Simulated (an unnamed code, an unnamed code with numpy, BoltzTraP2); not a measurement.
# RbCl: band edges, effective masses and transport, part 2 of 2

Wanted: the gap, valleys, effective masses and constant-relaxation-time transport of RbCl.

unnamed code; DFT LDA, scalar-relativistic, plane waves, PAW.

So far, gap on the ground-state mesh (eV): step 2 (a first look on a coarse mesh) 4.52; step 3 (relaxation) 5.10; step 6 (band mesh and path) 5.10. The relaxed cell has a = 3.785 Å (conventional setting).

## 7. Effective masses

Central differences along 13 directions give the curvature at each extremum. Two step lengths are used, which the caption names.

The input, input.yaml:

```yaml
crystal:
  lattice:
    - [3.7846844794, 0.0, 0.0]
    - [0.0, 3.7846844794, 0.0]
    - [0.0, 0.0, 3.7846844794]
  atoms:
    - { symbol: Rb, position: [0.0, 0.0, 0.0] }
    - { symbol: Cl, position: [0.5, 0.5, 0.5] }
kpoints:
  mp_grid: { grid: [6, 6, 6] }
hamiltonian:
  xc: lda
scf:
  occupations: { method: gaussian, width: 0.01 }
  n_extra_bands: 8
output:
  eigenvalues: true
  eigenstates:
    kpoints:
      - [0.0, 0.0, 0.0]
      - [0.00481881, 0.0, 0.0]
      - [0.0, 0.00481881, 0.0]
      - [0.0, 0.0, 0.00481881]
      - [0.003407413, 0.003407413, 0.0]
      - [0.003407413, -0.003407413, 0.0]
      - [0.003407413, 0.0, 0.003407413]
      - [0.003407413, 0.0, -0.003407413]
      [... 204 more points cut here ...]
checkpoint:
  read: start.run
  write: ck
  compress: false
  write_wavefunctions: false
  write_every: 100000
```

Command:

```
$ dft run input.yaml --threads 2 --pin off --max-ram 5120MiB --backend cpu --events-out ev --progress --plain --runs-dir out
```

Numbers of over 12 decimals in the logs are rounded to 6 here.

Output:

```text
[...]
Crystal: 2 atoms, lattice volume = 54.211 Å³
Basis set: ecut = 420 eV, 1021 PW (Γ)
Bands: 16, of which v1, the nominal top of the filled ones, is band 8 counted from 1 (7 counted from 0)
Symmetry: 48 space group operations
[...]
k-points: 20 of 216
[...]
SCF iter   2: F=-4218.751426 eV  HF=-4218.751426 eV  |F-HF|=9.09e-13  |Δ(HF+E_count)|=   1.35e-7  Δρ=5.98e-8  dr2=1.49e-12  ethr=1.00e-12  ⟨swp⟩=4.8  Hψ=1122  notcnv=0
SCF 1 converged in 2 iterations: F = -4218.751426 eV  dr2 = 1.49e-12
[...]
SCF converged after 2 iterations
Free energy (F): -4218.751426 eV
[...]
Internal energy: -4218.751426 eV  (E = F + TS)
E sigma→0 (E₀):  -4218.751426 eV
Fermi energy:    5.924924 eV
[...]
--- Band table (eV; the first three rows and the last of 20) ---
  k-point 0: bands = [... 4 lower, -4.7975, 3.3015, 3.3015, 3.3015, 8.4765, 9.1777, 9.1777, 14.5799, ... 4 higher]
  k-point 1: bands = [... 4 lower, -4.7694, 2.7377, 3.2538, 3.2538, 9.2266, 9.4251, 9.9217, 14.4002, ... 4 higher]
  k-point 2: bands = [... 4 lower, -4.7122, 1.8569, 3.1542, 3.1542, 10.1132, 10.7764, 11.4639, 13.9687, ... 4 higher]
  k-point 19: bands = [... 4 lower, -5.2562, 1.8056, 1.8056, 1.8056, 13.2524, 13.2524, 13.2524, 13.5354, ... 4 higher]
```

Elapsed: 3.4 s, on 2 threads of Arm Neoverse V2, shared host; peak memory 0.32 GiB.

This step gave:

```yaml
gap: 5.103 eV
least_direct_gap_at_the_extrema: 5.175 eV
```

Principal masses from central differences at 0.008 and 0.03 1/Å; none where several bands meet, where no mass tensor could be fitted or where the gap at the point is too small for a parabola. Band extrema:

```csv
band,point,k1,k2,k3,valleys in the zone,degeneracy,E - E_VBM (eV),direct gap there (eV),m1 (m_e),m2 (m_e),m3 (m_e),DOS mass of one valley (m_e),conductivity mass (m_e),non-parabolicity (1/eV)
conduction,Γ,0,0,0,1,1,5.103,5.175,0.34,0.34,0.34,0.34,0.34,-
conduction,M,0,-0.5,-0.5,3,1,5.944,5.944,0.378,0.603,0.603,0.516,0.503,-
valence,M,0,-0.5,-0.5,3,1,0,5.944,0.515,3.66,3.66,1.9,1.2,-
valence,Γ,0,0,0,1,3,-0.0719,5.175,-,-,-,-,-,-
```

Cartesian directions of the cell. Directional masses, by row:

```csv
band,point,branch from the edge,offset from the edge (eV),m along 100 (m_e),m along 010 (m_e),m along 001 (m_e),m along 110 (m_e),m along 101 (m_e),m along 011 (m_e),m along 111 (m_e)
conduction,Γ,1,0,0.339,0.339,0.339,0.341,0.341,0.341,0.341
conduction,M,1,0,0.378,0.603,0.603,0.465,0.465,0.603,0.503
valence,M,1,0,0.514,3.64,3.64,0.903,0.903,3.65,1.21
valence,Γ,1,0,5.67,5.67,5.67,5.68,5.68,5.68,2.07
valence,Γ,2,0,5.67,5.67,5.67,1.58,1.58,1.58,2.07
valence,Γ,3,0,0.419,0.419,0.419,0.519,0.519,0.519,0.564
```

The band alignment (eV, zero at the valence-band maximum):

```csv
,energy (eV)
conduction Γ,5.10
conduction M,5.94
valence M,0.00
valence Γ,-0.07
valence Γ,-0.07
valence Γ,-0.07
```

The refined gap is 5.103 eV, within a few meV of the value on the ground-state mesh.

## 8. Transport from the interpolated bands

The bands are interpolated by star functions and summed on a fine mesh. With rigid bands and one relaxation time τ, the Seebeck coefficient is free of τ and the conductivities scale with it.

This step: DFT LDA, scalar-relativistic, plane waves, PAW (unnamed code with numpy post-processing).

Numbers from this step:

```
hole density-of-states mass at 300 K     : 4.85 m_e, all valleys
electron density-of-states mass at 300 K : 0.341 m_e, all valleys; rough where light
gap used                                 : 5.103 eV
```

Rigid bands, constant relaxation time; rows that the mesh does not resolve are left out; x, y and z agree. Transport, by row, the first 40 of 48 rows:

```csv
T (K),"doping (cm^-3, + holes)",mu - E_VBM (eV),S x (uV/K),sigma/tau x (1/(Ω m s)),kappa_e/tau x (W/(m K s)),S² sigma/tau x (W/(m K² s)),"R_H, B along z (cm³/C)",Lorenz number (1e-8 V²/K²),conductivity mass (m_e),minority/majority carriers,mean S with tau ~ 1/DOS (uV/K)
300,-1.00e21,5.904,-26,5.64e19,4.30e14,3.81e10,-0.00623,2.54,0.499,1.70e-100,19.3
300,-3.00e20,5.543,-23.9,2.07e19,1.50e14,1.19e10,-0.0208,2.42,0.408,6.70e-94,-11.9
300,-1.00e20,5.322,-47.9,7.62e18,5.33e13,1.75e10,-0.0624,2.33,0.37,1.00e-89,-29.6
300,-3.00e19,5.199,-99.2,2.38e18,1.54e13,2.34e10,-0.208,2.15,0.355,4.10e-87,-71.5
300,-1.00e19,5.138,-170.1,8.08e17,4.79e12,2.34e10,-0.623,1.98,0.349,1.30e-85,-135.3
300,-3.00e18,5.095,-264.2,2.44e17,1.38e12,1.70e10,-2.07,1.88,0.347,2.30e-84,-222.9
300,-1.00e18,5.063,-355.9,8.14e16,4.53e11,1.03e10,-6.22,1.85,0.346,2.30e-83,-312.2
300,-1.00e17,5.002,-552.9,8.15e15,4.50e10,2.49e9,-62.2,1.84,0.346,2.50e-81,-508.1
300,1.00e17,0.204,913.7,1.85e15,1.26e10,1.55e9,32.6,2.26,1.52,2.50e-81,822.2
300,1.00e18,0.1445,715.3,1.85e16,1.26e11,9.49e9,3.26,2.26,1.52,2.50e-83,623.8
300,3.00e18,0.116,620.8,5.56e16,3.77e11,2.14e10,1.09,2.26,1.52,2.80e-84,529.2
300,1.00e19,0.0847,517.4,1.85e17,1.25e12,4.96e10,0.326,2.26,1.52,2.50e-85,425.8
300,3.00e19,0.0558,424,5.54e17,3.76e12,9.95e10,0.108,2.26,1.53,2.70e-86,332.1
300,1.00e20,0.0228,324.4,1.82e18,1.25e13,1.92e11,0.0324,2.28,1.54,2.20e-87,231.5
300,3.00e20,-0.0104,240.6,5.32e18,3.68e13,3.08e11,0.0107,2.31,1.59,2.10e-88,145.1
300,1.00e21,-0.0544,166.3,1.63e19,1.13e14,4.51e11,0.0031,2.31,1.73,1.10e-89,66.3
600,-1.00e21,5.886,-51.8,5.63e19,9.21e14,1.51e11,-0.00627,2.73,0.501,4.50e-50,33.9
600,-3.00e20,5.537,-48.2,2.06e19,2.93e14,4.78e10,-0.0209,2.37,0.411,1.30e-46,-21.1
600,-1.00e20,5.313,-91.5,7.50e18,9.73e13,6.29e10,-0.0625,2.16,0.376,2.90e-44,-58.9
600,-3.00e19,5.176,-167.2,2.34e18,2.77e13,6.53e10,-0.208,1.98,0.362,1.40e-42,-127.9
600,-1.00e19,5.096,-251.8,7.88e17,8.92e12,5.00e10,-0.624,1.89,0.358,1.90e-41,-209.2
600,-3.00e18,5.026,-351.8,2.38e17,2.64e12,2.94e10,-2.08,1.85,0.356,2.50e-40,-307.4
600,-1.00e18,4.966,-445.3,7.93e16,8.75e11,1.57e10,-6.24,1.84,0.356,2.40e-39,-400.4
600,-1.00e17,4.846,-643.3,7.93e15,8.73e10,3.28e9,-62.4,1.83,0.355,2.40e-37,-598
600,1.00e17,0.4869,1046,1.36e15,1.40e10,1.49e9,29.9,1.71,2.06,2.40e-37,945.5
600,1.00e18,0.3679,847.2,1.36e16,1.40e11,9.80e9,2.99,1.71,2.06,2.40e-39,747.1
600,3.00e18,0.311,752.5,4.10e16,4.21e11,2.32e10,0.998,1.71,2.06,2.70e-40,652.4
600,1.00e19,0.2487,648.9,1.36e17,1.40e12,5.74e10,0.299,1.71,2.07,2.40e-41,548.8
600,3.00e19,0.1917,554.4,4.09e17,4.20e12,1.26e11,0.0996,1.71,2.07,2.70e-42,454.5
600,1.00e20,0.1289,451.6,1.36e18,1.39e13,2.77e11,0.0298,1.71,2.08,2.40e-43,352.1
600,3.00e20,0.0703,359.3,4.02e18,4.10e13,5.19e11,0.00983,1.7,2.1,2.60e-44,261.2
600,1.00e21,0.0024,262.7,1.29e19,1.29e14,8.91e11,0.00285,1.67,2.18,2.10e-45,170
900,-1.00e21,5.86,-76.1,5.59e19,1.43e15,3.23e11,-0.00629,2.84,0.504,4.40e-33,30.8
900,-3.00e20,5.524,-75.7,2.03e19,4.49e14,1.16e11,-0.0209,2.46,0.417,1.10e-30,-30.1
900,-1.00e20,5.294,-128.9,7.35e18,1.39e14,1.22e11,-0.0626,2.11,0.383,6.50e-29,-85.9
900,-3.00e19,5.139,-214.4,2.28e18,3.98e13,1.05e11,-0.209,1.94,0.371,1.60e-27,-168.3
900,-1.00e19,5.035,-303.2,7.68e17,1.30e13,7.06e10,-0.626,1.88,0.367,1.80e-26,-255.5
900,-3.00e18,4.935,-404.8,2.31e17,3.86e12,3.79e10,-2.08,1.86,0.366,2.20e-25,-356.4
900,-1.00e18,4.848,-498.9,7.71e16,1.28e12,1.92e10,-6.25,1.85,0.365,2.10e-24,-450.3
900,-1.00e17,4.669,-697,7.72e15,1.28e11,3.75e9,-62.5,1.85,0.365,2.10e-22,-648.3
```

Mean of the diagonal. Table of Seebeck coefficient by p-type doping:

```csv
p-type doping (cm^-3),300 K (μV/K),600 K (μV/K),900 K (μV/K)
1.0e17,914,1046,1099
1.0e18,715,847,900
3.0e18,621,752,806
1.0e19,517,649,702
3.0e19,424,554,607
1.0e20,324,452,504
3.0e20,241,359,410
1.0e21,166,263,308
```

The density of states has structure finer than the step of the table below, so its rows give means over 0.2 eV, whole bins alone (the curve runs from -1.5 to 6.58 eV). Peaks (eV: height): -1.14: 5.96, -0.22: 8.17.

The density of states by energy, zero at the valence-band maximum; means over each step:

```csv
energy (eV),density of states (states/eV/cell)
-1.4,2.64
-1.2,5.29
-1.0,3.65
-0.8,3.30
-0.6,3.22
-0.4,3.83
-0.2,6.30
0.0,0.537
0.2,0
0.4,0
0.6,0
0.8,0
1.0,0
1.2,0
1.4,0
1.6,0
1.8,0
2.0,0
2.2,0
2.4,0
2.6,0
2.8,0
3.0,0
3.2,0
3.4,0
3.6,0
3.8,0
4.0,0
4.2,0
4.4,0
4.6,0
4.8,0
5.0,2.0e-4
5.2,0.0219
5.4,0.0456
5.6,0.0671
5.8,0.127
6.0,0.381
6.2,0.634
6.4,0.891
```

Settings: bands on 18×18×18 points, 1452 star functions (5 a point), sums on 105×105×105; no shift of the gap.

The thermal density-of-states mass of electrons, 0.34 mₑ, agrees with 0.34 mₑ from the curvature and the valley count.

## 9. The same bands in BoltzTraP2

A public code on the same bands checks the own sums.

This step: DFT LDA, scalar-relativistic, plane waves, PAW; rigid bands, constant relaxation time (BoltzTraP2 26.3.1).

Command:

```
$ btp2 -vv -n 2 interpolate -m 3 -e -0.16 -E 0.16 boltztrap.boltztrap
$ btp2 -vv -n 2 integrate interpolation.bt2 300:801:250
```

Output:

```text
[... loader messages cut ...]
INFO    │ successfully loaded a VASP calculation
INFO    │ Fermi energy: 0.217737
INFO    │ Number of independent second-order linear response tensors: 1
INFO    │ Nvalence (before BANDANA) = 16.0
INFO    │ BANDANA output
INFO    │ 5 0.054541 0.121326 True
INFO    │ 6 0.066356 0.121326 True
INFO    │ 7 0.066356 0.123967 True
INFO    │ 8 0.311506 0.487015 True
INFO    │ 9 0.337274 0.487015 True
INFO    │ 10 0.337274 0.487015 True
INFO    │ Nvalence (after BANDANA chops off low and high lying bands) = 6.0
INFO    │ there are 220 irreducible k points in the input
INFO    │ 660 irreducible k points have been requested
INFO    │ 48 unique rotations
INFO    │ 31680 total k points in the sphere
INFO    │ 853 irreducible k points have been generated
INFO    │ the interpolation took 0.231 s
INFO    │ about to save the results to <dir>
INFO    │ saving the results took 0.0426 s
INFO    │ successfully loaded a BT2 calculation
INFO    │ Fermi energy: 0.217737
INFO    │ sucessfully loaded interpolation.bt2
INFO    │ rebuilding the bands took 0.226 s
INFO    │ computing the DOS took 0.173 s
INFO    │ smoothing the DOS took 0.000626 s
INFO    │ Temperatures: [300. 550. 800.]
INFO    │ Fermi level from DFT: 0.217737
INFO    │ Refined Fermi level: 0.217499
INFO    │ Intrinsic chemical potential for each T: [0.21749883 0.21749883 0.21749883]
INFO    │ Chemical potentials: [0.07813165 0.0786065  0.07908134 0.07955619 0.08003103 0.08050588
INFO    │  ...
INFO    │ computing the FD moments took 0.229 s
INFO    │ trace output file: interpolation.trace
INFO    │ conductivity/seebeck output file: interpolation.condtens
INFO    │ Hall coefficient output file: interpolation.halltens
INFO    │ JSON output file: interpolation.btj
```

Elapsed: 4.1 s, on 2 threads; peak memory 0.32 GiB.

Resolved: 1.6 or more steps of the interpolation mesh to the thermal or Fermi wavevector, and some 400 points in the thermal shell; interpolated between the rows of .condtens and .halltens to the stated doping; x, y and z agree. Transport, by row:

```csv
T (K),"doping (cm^-3, + holes)",mu - E_VBM (eV),S x (uV/K),sigma/tau x (1/(Ω m s)),kappa_e/tau x (W/(m K s)),"R_H xyz, B along z (cm³/C)",resolved by the mesh
300,-1.00e21,5.903,-30.1,5.20e19,4.56e14,-0.00676,no
300,-3.00e20,5.546,-37,1.95e19,1.57e14,-0.0221,no
300,-1.00e20,5.322,-43.1,7.86e18,5.19e13,-0.0607,no
300,-3.00e19,5.199,-95.3,2.40e18,1.57e13,-0.207,no
300,-1.00e19,5.14,-172.5,8.12e17,4.76e12,-0.618,no
300,-1.00e18,5.064,-360.4,7.91e16,4.41e11,-6.39,no
300,1.00e18,0.1449,714.4,1.85e16,1.25e11,3.29,yes
300,1.00e19,0.0851,516.6,1.85e17,1.25e12,0.329,yes
300,3.00e19,0.0562,423.2,5.53e17,3.75e12,0.11,yes
300,1.00e20,0.0232,323.6,1.82e18,1.25e13,0.0327,yes
300,3.00e20,-0.01,240,5.29e18,3.68e13,0.0108,yes
300,1.00e21,-0.0541,166.2,1.62e19,1.14e14,0.00314,yes
550,-1.00e21,5.889,-47.9,5.54e19,8.55e14,-0.00637,yes
550,-3.00e20,5.54,-47,2.04e19,2.73e14,-0.0211,no
550,-1.00e20,5.314,-82.4,7.57e18,8.98e13,-0.0622,no
550,-3.00e19,5.182,-158.5,2.36e18,2.57e13,-0.207,no
550,-1.00e19,5.106,-242.3,7.95e17,8.23e12,-0.62,no
550,-1.00e18,4.985,-435.9,7.95e16,7.99e11,-6.24,no
550,1.00e18,0.3284,832.8,1.42e16,1.42e11,3.07,yes
550,1.00e19,0.2191,634.7,1.42e17,1.42e12,0.307,yes
550,3.00e19,0.1669,540.4,4.26e17,4.26e12,0.102,yes
550,1.00e20,0.1091,437.8,1.41e18,1.41e13,0.0306,yes
550,3.00e20,0.055,346.2,4.18e18,4.14e13,0.0101,yes
550,1.00e21,-0.0083,251.5,1.34e19,1.29e14,0.00292,yes
800,-1.00e21,5.869,-67.6,5.59e19,1.27e15,-0.0063,yes
800,-3.00e20,5.53,-67.4,2.03e19,3.96e14,-0.021,yes
800,-1.00e20,5.301,-115.8,7.41e18,1.25e14,-0.0626,no
800,-3.00e19,5.154,-200.1,2.31e18,3.53e13,-0.207,yes
800,-1.00e19,5.058,-288.4,7.78e17,1.15e13,-0.622,yes
800,-1.00e18,4.89,-483.8,7.80e16,1.13e12,-6.23,yes
800,1.00e18,0.5333,886.7,1.18e16,1.33e11,2.74,yes
800,1.00e19,0.3745,688.4,1.18e17,1.34e12,0.274,yes
800,3.00e19,0.2986,593.9,3.54e17,4.02e12,0.0912,yes
800,1.00e20,0.2151,490.5,1.18e18,1.34e13,0.0273,yes
800,3.00e20,0.1381,396.8,3.51e18,3.97e13,0.009,yes
800,1.00e21,0.0507,296.2,1.14e19,1.28e14,0.00261,yes
```

Where its mesh resolves the carriers it lies within 1 µV/K of the own sums, in the mean over directions.

## 10. What came out

* gap: 5.103 eV, indirect
* valence-band maximum: M
* conduction-band minimum: Γ
* electron masses (mₑ): 0.34, 0.34, 0.34
* hole masses (mₑ): 0.515, 3.66, 3.66
* hole valleys: 3
* Seebeck coefficient at 300 K, n-type 1e19 cm⁻³ (x, y, z): -170, -170, -170 µV/K
* Seebeck coefficient at 300 K, p-type 1e19 cm⁻³ (x, y, z): 517, 517, 517 µV/K

In words: RbCl has an indirect gap of 5.10 eV at this level, from M to Γ, with conductivity masses of 0.34 mₑ (from the curvature) for electrons and 1.2 mₑ for holes. The conduction valley is nearly isotropic. At 1e20 cm⁻³ and 300 K the power factor over τ is larger for holes, by a factor of 11; equal relaxation times are assumed, which favours heavy bands. BoltzTraP2 and the finer own interpolation differ by 1 µV/K in the median over 6 shared points, 1 at most. Between 1e17 and 1e18 cm⁻³ the Seebeck coefficient of holes falls by 198 µV/K, the (k/e) ln 10 = 198 µV/K a decade of a non-degenerate gas. At 300 K and 1e18 cm⁻³ the holes give a Lorenz number of 2.26e-8 V²/K², against 1.86e-8 for one parabolic band: non-parabolic or further bands raise it, and so does an edge that the interpolation resolves poorly, so the value is rough. Holes in wide-gap halides tend to trap themselves and hop, and such crystals are hard to dope, so the p-type rows are formal. Semilocal functionals usually give gaps that are too small, and light masses that are too light along with them. Spin–orbit coupling is left out, which can shift and split bands of the heavier elements.

[Launcher and loader lines and one remark on files are left out of these logs.]

[Logs are printed without paths, hosts, clocks, repeated set-up lines and the standing remarks that a program may print on its own settings, such as how far it seeks lower states.]

[Hosts, paths, dates, database ids (printed as entryN), source tags and the programs' standing remarks are cut or masked in the printed files.]
